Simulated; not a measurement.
# PbO (Massicot): the HSE06 gap against the k mesh of the hybrid

Aim: see how gap, energy and time of PbO (Massicot) follow the k mesh of the hybrid.

Program: the unnamed code. Level of theory: DFT, HSE06, plane waves, PAW; PAW set soft_1. Results are calculated unless marked as measured.

**1. Starting point**

Symmetry: Pbcm, No. 57, orthorhombic system. Conventional cell: a = 5.893 Å, b = 5.490 Å, c = 4.753 Å, α = 90.00°, β = 90.00°, γ = 90.00°. Nearest to Pb lie 4 O at 2.22 to 2.48 Å. Nearest to O lie 4 Pb at 2.22 to 2.48 Å. Farther neighbours and most contacts between anions are not listed.

The cell and positions come from the Crystallography Open Database and are kept as given unless a step says otherwise. Spin-orbit coupling is left out unless a step names it.

**2. k mesh of the hybrid: 2×2×2**

input.yaml reads:

```yaml
crystal:
  lattice:
    - [5.8931, 0.0, 0.0]
    - [0.0, 5.4904, 0.0]
    - [0.0, 0.0, 4.7528]
  atoms:
    - { symbol: Pb, position: [0.2297, 0.9884, 0.25] }
    - { symbol: Pb, position: [0.7703, 0.0116, 0.75] }
    - { symbol: Pb, position: [0.2297, 0.5116, 0.75] }
    - { symbol: Pb, position: [0.7703, 0.4884, 0.25] }
    - { symbol: O, position: [0.8653, 0.0917, 0.25] }
    - { symbol: O, position: [0.1347, 0.9083, 0.75] }
    - { symbol: O, position: [0.8653, 0.4083, 0.75] }
    - { symbol: O, position: [0.1347, 0.5917, 0.25] }
kpoints:
  mp_grid: { grid: [2, 2, 2] }
  band_path:
    path:
      - [0.0, 0.0, 0.0]
      - [0.5, 0.0, 0.0]
      - [0.5, 0.5, 0.0]
      - [0.0, 0.5, 0.0]
      - [0.0, 0.0, 0.5]
      - [0.5, 0.0, 0.5]
      - [0.5, 0.5, 0.5]
      - [0.0, 0.5, 0.5]
      - [0.5, 0.5, 0.35]
    npoints: 1
hamiltonian:
  xc: hse06
  pseudopotentials: { kind: paw, paw: { folder: soft_1 } }
scf:
  occupations: { method: fixed }
  n_extra_bands: 6
output:
  eigenvalues: true
```

Command:

```sh
$ dft run input.yaml --threads 24 --pin off --max-ram 82944MiB --backend cuda --events-out ev --progress --plain --runs-dir out --devices 1 --max-vram 78GiB
```

Numbers of over 12 decimals in the logs are rounded to 6 here.

What it wrote:

```text
scf.n_extra_bands = 6 over 40 filled bands (N_el = 80.0): the run solves 46 bands
exact exchange: scf.exx.singularity resolves to wigner_seitz, which cuts the screened interaction at the faces of the exchange supercell's Wigner-Seitz cell, so that each pair interacts once, at the shortest of its separations (the periodic images that this leaves out come, for a point-like exchange hole, to about 0.005 eV on a filled level). The cut falls within the interaction's reach, and what an exchange supercel [...]
GPUs: using 1 of 1 available (devices: 1).
Engine: dft, aarch64-unknown-linux-gnu
Pseudopotentials: kind: paw
Pseudopotential: Pb, paw, valence charge 14, recommended cutoff 420 eV (normal), soft_1/Pb.paw
Pseudopotential: O, paw, valence charge 6, recommended cutoff 420 eV (normal), soft_1/O.paw
Functional definition: HSE06
  parameter a = 0.25
  parameter omega = 0.11/bohr
  exchange = pbe_x - a*pbe_x_sr(omega) + a*exact_x_sr(omega)
  correlation = pbe_c
davidson cushion auto → on  (no smearing: the cushion is to keep the highest requested band from converging to the state above it; pin scf.eigensolver.cushion to override)
[...]
Crystal: 8 atoms, lattice volume = 153.779 Å³
Basis set: ecut = 420 eV, 3003 PW (Γ)
Bands: 46, of which v1, the nominal top of the filled ones, is band 40 counted from 1 (39 counted from 0)
Symmetry: 8 space group operations
Space group: Pbcm (ITA 57), of the structure as read, at distance tolerance 5.4e-5 Å
k-points: 8
Non-local potential: Pb, projectors of the file, l = 0: 2, l = 1: 2, l = 2: 2, l = 3: 1
Non-local potential: O, projectors of the file, l = 0: 2, l = 1: 2, l = 2: 1
PAW form: soft (Blöchl's): semilocal exchange-correlation on the pseudo side does not see the compensation charge
PAW frozen core: Pb, regenerated for the run's functional, and the local potential with it (the file was generated under x = pbe(κ = 0.804, μ = 0.219515), c = pbe(β = 0.066725))
PAW frozen core: O, regenerated for the run's functional, and the local potential with it (the file was generated under x = pbe(κ = 0.804, μ = 0.219515), c = pbe(β = 0.066725))
PAW one-centre angular grid: Pb, 590 points (default); XC on 64 Gauss nodes
PAW one-centre angular grid: O, 110 points (default); XC on 96 Gauss nodes
Initial density: superposition of atomic densities (chi_scale 0.1, normalization cell, long waves kept (reshape's long-wave potential 0.22 eV rms))
Initial wavefunctions: pseudopotential atomic-orbital guess
[...]
Functional: x = pbe(κ = 0.804, μ = 0.219515), c = pbe(β = 0.066725), warm-up for x = pbe(κ = 0.804, μ = 0.219515) + 0.25 (exact − pbe) at short range (hse, ω = 0.207870 Å⁻¹), c = pbe(β = 0.066725); HSE06 as pw.x's `hse` composes it (authors' and Libxc's form: `xc: wpbeh`)
SCF iter   1: F=—  HF=-49904.312369 eV  |F-HF|=—  |Δ(HF+E_count)|=         —  Δρ=4.50e-2  dr2=3.50e0  ethr=1.00e-1  ⟨swp⟩=4.2  Hψ=1123  notcnv=0
preconditioner: auto → none  [insulator: Δε(μ)=2.815 eV  Ē_g=15.174 eV  n_scr=34 (ndim 8)  ℏωp=26.8 eV  f_vac=0.000]
SCF iter   2: F=—  HF=-49903.912626 eV  |F-HF|=—  |Δ(HF+E_count)|=   4.00e-1  Δρ=3.83e-2  dr2=1.51e0  ethr=4.38e-3  ⟨swp⟩=3.6  Hψ=999  notcnv=0
[...]
SCF iter   6: F=-49903.706025 eV  HF=-49903.705979 eV  |F-HF|=4.62e-5  |Δ(HF+E_count)|=   9.06e-4  Δρ=3.58e-4  dr2=1.27e-4  ethr=7.34e-6  ⟨swp⟩=3.0  Hψ=842  notcnv=0
SCF 1 stopped early in 6 iterations: F = -49903.706025 eV  dr2 = 1.27e-4
  greatest PAW one-centre occupation: 0.983 electrons in one spin orbital (limit 2), on the Pb atom at site 0 (counted from 0), in its partial waves of l = 2
[...]
Exchange kernel: α = 0.2500, screened, ω = 0.2079 Å⁻¹, Wigner–Seitz truncation, v(0) = 932.1082 eV·Å³, q-mesh 2×2×2, nearest image of the exchange supercell L = 9.51 Å, pair-density grid 36×32×30, without the augmentation charges, whose exchange is taken in its separable form by FFT convolution over the k-point mesh (sized by the pseudopotential files, 40×40×32 at the most), smooth part of the exact exchange by density-matrix convolution in up to 1.24 GiB of GPU memory as planned if the GPU has room (build and FFT work areas not counted)
Frozen-core exchange: fock
SCF iter   1: F=—  HF=-49916.197870 eV  |F-HF|=—  |Δ(HF+E_count)|=         —  Δρ=9.28e-3  dr2=1.56e-1  ethr=1.59e-6  ⟨swp⟩=7.5  Hψ=2191  notcnv=0
preconditioner: auto → none  [insulator: Δε(μ)=3.492 eV  Ē_g=17.016 eV  n_scr=34 (ndim 8)  ℏωp=26.8 eV  f_vac=0.003]
SCF iter   2: F=—  HF=-49916.151328 eV  |F-HF|=—  |Δ(HF+E_count)|=   4.65e-2  Δρ=2.59e-3  dr2=9.72e-3  ethr=1.59e-6  ⟨swp⟩=5.0  Hψ=1607  notcnv=0
[...]
SCF iter   5: F=-49916.184190 eV  HF=-49916.184195 eV  |F-HF|=5.89e-6  |Δ(HF+E_count)|=   5.19e-4  Δρ=1.29e-4  dr2=1.50e-5  ethr=5.78e-8  ⟨swp⟩=4.5  Hψ=1466  notcnv=0
SCF 2 stopped early in 5 iterations: F = -49916.184190 eV  dr2 = 1.50e-5
hybrid outer 1: dexx = +3.795e-2 eV, tail = 1.33e-4 eV
[...]
Exchange kernel: α = 0.2500, screened, ω = 0.2079 Å⁻¹, Wigner–Seitz truncation, v(0) = 932.1082 eV·Å³, q-mesh 2×2×2, nearest image of the exchange supercell L = 9.51 Å, pair-density grid 36×32×30, without the augmentation charges, whose exchange is taken in its separable form by FFT convolution over the k-point mesh (sized by the pseudopotential files, 40×40×32 at the most), smooth part of the exact exchange by density-matrix convolution in up to 1.24 GiB of GPU memory as planned if the GPU has room (build and FFT work areas not counted)
Frozen-core exchange: fock
SCF iter   1: F=—  HF=-49916.183503 eV  |F-HF|=—  |Δ(HF+E_count)|=         —  Δρ=5.23e-5  dr2=5.74e-6  ethr=8.28e-7  ⟨swp⟩=2.1  Hψ=817  notcnv=0
[...]
SCF iter   2: F=—  HF=-49916.183508 eV  |F-HF|=—  |Δ(HF+E_count)|=   5.02e-6  Δρ=2.56e-5  dr2=7.37e-7  ethr=5.08e-9  ⟨swp⟩=5.0  Hψ=1514  notcnv=0
SCF iter   3: F=-49916.183510 eV  HF=-49916.183510 eV  |F-HF|=4.50e-8  |Δ(HF+E_count)|=   1.39e-6  Δρ=8.92e-6  dr2=8.37e-8  ethr=6.67e-10  ⟨swp⟩=4.6  Hψ=1128  notcnv=0
SCF 3 converged in 3 iterations: F = -49916.183510 eV  dr2 = 8.37e-8
[...]
hybrid outer 2: dexx = +1.336e-6 eV, tail = 2.23e-7 eV, Δε = 3.46e-3 eV (about 2.15e-4 eV left of the loop's levels)
[...]
NSCF: frozen V_eff on 9 k-points
hybrid SCF converged: 2 outer / 8 inner (+6 warm-up), last move |dexx| = 1.34e-6 eV, tail = 2.23e-7 eV
Stability not checked: this state was not tested for a lower state beside it, because the functional holds exact exchange (a hybrid, or Hartree-Fock), whose exchange loop this test does not read (fock_operator; see scf.lower_state_search)
Free energy (F): -49916.183509 eV
Frozen-core exchange: fock
Harris-Foulkes:  -49916.183509 eV  (|F-HF|=4.50e-8)
Internal energy: -49916.183509 eV  (E = F + TS)
E sigma→0 (E₀):  -49916.183509 eV
Fermi energy:    7.739338 eV
--- Per-component energies (eV) ---
  E_band       = -302.675635
  E_kinetic    = 1848.514380
  E_local      = -5959.508519  (includes V_loc(G=0)·N_el)
  E_nonlocal   = 1432.285541
  E_hartree    = 2348.806608
  E_xc         = -885.249056
  E_vxc        = -730.152523  (∫ρ·V_xc dr)
  E_exx        = -202.699368  (= α·E_x^exact, valence–valence)
  E_paw        = -42264.013601  (= ΣΔE_a)
  E_vpaw       = -1186.030706  (= ΣTr[D̂ρ^β])
  E_aug_tail   = 0.002905  (compensation charges beyond the density's cutoff)
  E_ewald      = -6235.538797
  E_core_change = 1.216397  (= ΣΔE_core)
  E_smearing   = -0.000000  (= −TS)
  E_closure    = -0.000000  (closes the sum)
  Σ components = -49916.183509   (vs F -49916.183509, Δ=0.00e0)
--- Band table (eV; the first three rows and the last of 8) ---
  k-point 0: bands = [... 36 lower, 6.1364, 6.4224, 7.2805, 7.7393, 12.0968, 12.6955, 13.3334, 14.3028, ... 2 higher]
  k-point 1: bands = [... 36 lower, 6.7253, 6.7253, 7.4448, 7.4448, 12.9373, 12.9373, 13.7790, 13.7790, ... 2 higher]
  k-point 2: bands = [... 36 lower, 6.6212, 6.6212, 7.5228, 7.5228, 13.0020, 13.0020, 13.8568, 13.8568, ... 2 higher]
  k-point 7: bands = [... 36 lower, 7.1588, 7.1588, 7.1588, 7.1588, 11.1861, 11.1861, 11.1861, 11.1861, ... 2 higher]
```

Run time: 4.8 s. Hardware: 1 × NVIDIA GB200 (shared by 2 runs) with 24 threads of Arm Neoverse V2, shared host; peak memory 1.4 GiB.

Reading the cycles: dr2 is the Hartree energy of the density residual (eV), the measure of convergence; HF is the Harris–Foulkes estimate of the energy, which meets the free energy F at convergence.

This step gave:

```
gap                     : 3.008 eV
valence top at          : Γ
conduction bottom at    : k = (0.500, 0.500, 0.350)
least direct gap        : 3.313 eV
exact-exchange fraction : 0.25
```

The gap is indirect, with the least direct gap 0.30 eV higher.

**3. k mesh of the hybrid: 2×2×4**

input.yaml: that of step 2 with these lines changed.

```diff
@@ -15,3 +15,3 @@
 kpoints:
-  mp_grid: { grid: [2, 2, 2] }
+  mp_grid: { grid: [2, 2, 4] }
   band_path:
```

What it wrote:

```text
[...]
GPUs: using 1 of 1 available (devices: 1).
[...]
Crystal: 8 atoms, lattice volume = 153.779 Å³
Basis set: ecut = 420 eV, 3003 PW (Γ)
Bands: 46, of which v1, the nominal top of the filled ones, is band 40 counted from 1 (39 counted from 0)
Symmetry: 8 space group operations
[...]
k-points: 12 of 16
[...]
Fermi energy:    7.752105 eV
[...]
--- Band table (eV; the first three rows and the last of 12) ---
  k-point 0: bands = [... 36 lower, 6.1422, 6.4344, 7.2971, 7.7521, 12.1006, 12.7063, 13.3426, 14.3096, ... 2 higher]
  k-point 1: bands = [... 36 lower, 6.4910, 6.8597, 6.9175, 7.7405, 12.2678, 13.1592, 13.1663, 13.9087, ... 2 higher]
  k-point 2: bands = [... 36 lower, 6.7449, 6.7449, 7.4627, 7.4627, 12.9388, 12.9388, 13.7838, 13.7838, ... 2 higher]
  k-point 11: bands = [... 36 lower, 7.1777, 7.1777, 7.1777, 7.1777, 11.1819, 11.1819, 11.1819, 11.1819, ... 2 higher]
[key lines of the parts left out:]
Free energy (F): -49916.124085 eV
```

The job ended after 5.2 s (1 × NVIDIA GB200 (shared by 2 runs) with 24 threads; peak memory 1.5 GiB).

Numbers from this step:

- gap: 3.006 eV
- valence top at: Γ
- conduction bottom at: k = (0.500, 0.500, 0.350)
- least direct gap: 3.316 eV

The gap is 3.006 eV, −0.003 eV from the run before at this level.

**4. The series**

Differences are against the last row; a negative gap means that bands overlap, and a run with a band path holds that path's time. Times are wall times on 1 × NVIDIA GB200 (shared by 2 runs) with 24 threads of Arm Neoverse V2, shared host, good to a factor of about two.

```
k mesh of the hybrid  gap (eV)  direct gap (eV)  gap error (eV)  energy error (meV/atom)  irreducible k   time
               2×2×2     3.008            3.313          +0.003                     −7.4              8  4.8 s
               2×2×4     3.006            3.316          +0.000                     +0.0             12  5.2 s
```

**5. Summary of results**

| Property | Result |
| --- | --- |
| 2×2×2 | 3.008 eV |
| 2×2×4 | 3.006 eV |

In words: The gap holds to 0.02 eV from 2×2×2 on, the cheapest setting tried. At 2×2×2 the gap is off by +0.003 eV and the energy by −7 meV/atom. The gap is read over the mesh and added points near the edges, so meshes differ mainly through the density and, for a hybrid, the exchange operator.

[Paths, hosts, dates, memory and timing lines, banners, echoed tables and standing remarks are left out of the program output.]

[Logs are printed without paths, hosts, clocks, repeated set-up lines and the standing remarks that a program may print on its own settings, such as how far it seeks lower states.]

[Runs of the session that timed out or met a known fault of the program may be left out.]

[Cells called generated may have been cut or substituted from an entry of the Crystallography Open Database or the Materials Project.]

[Hosts, paths, dates, database ids (printed as entryN), source tags and the programs' standing remarks are cut or masked in the printed files.]
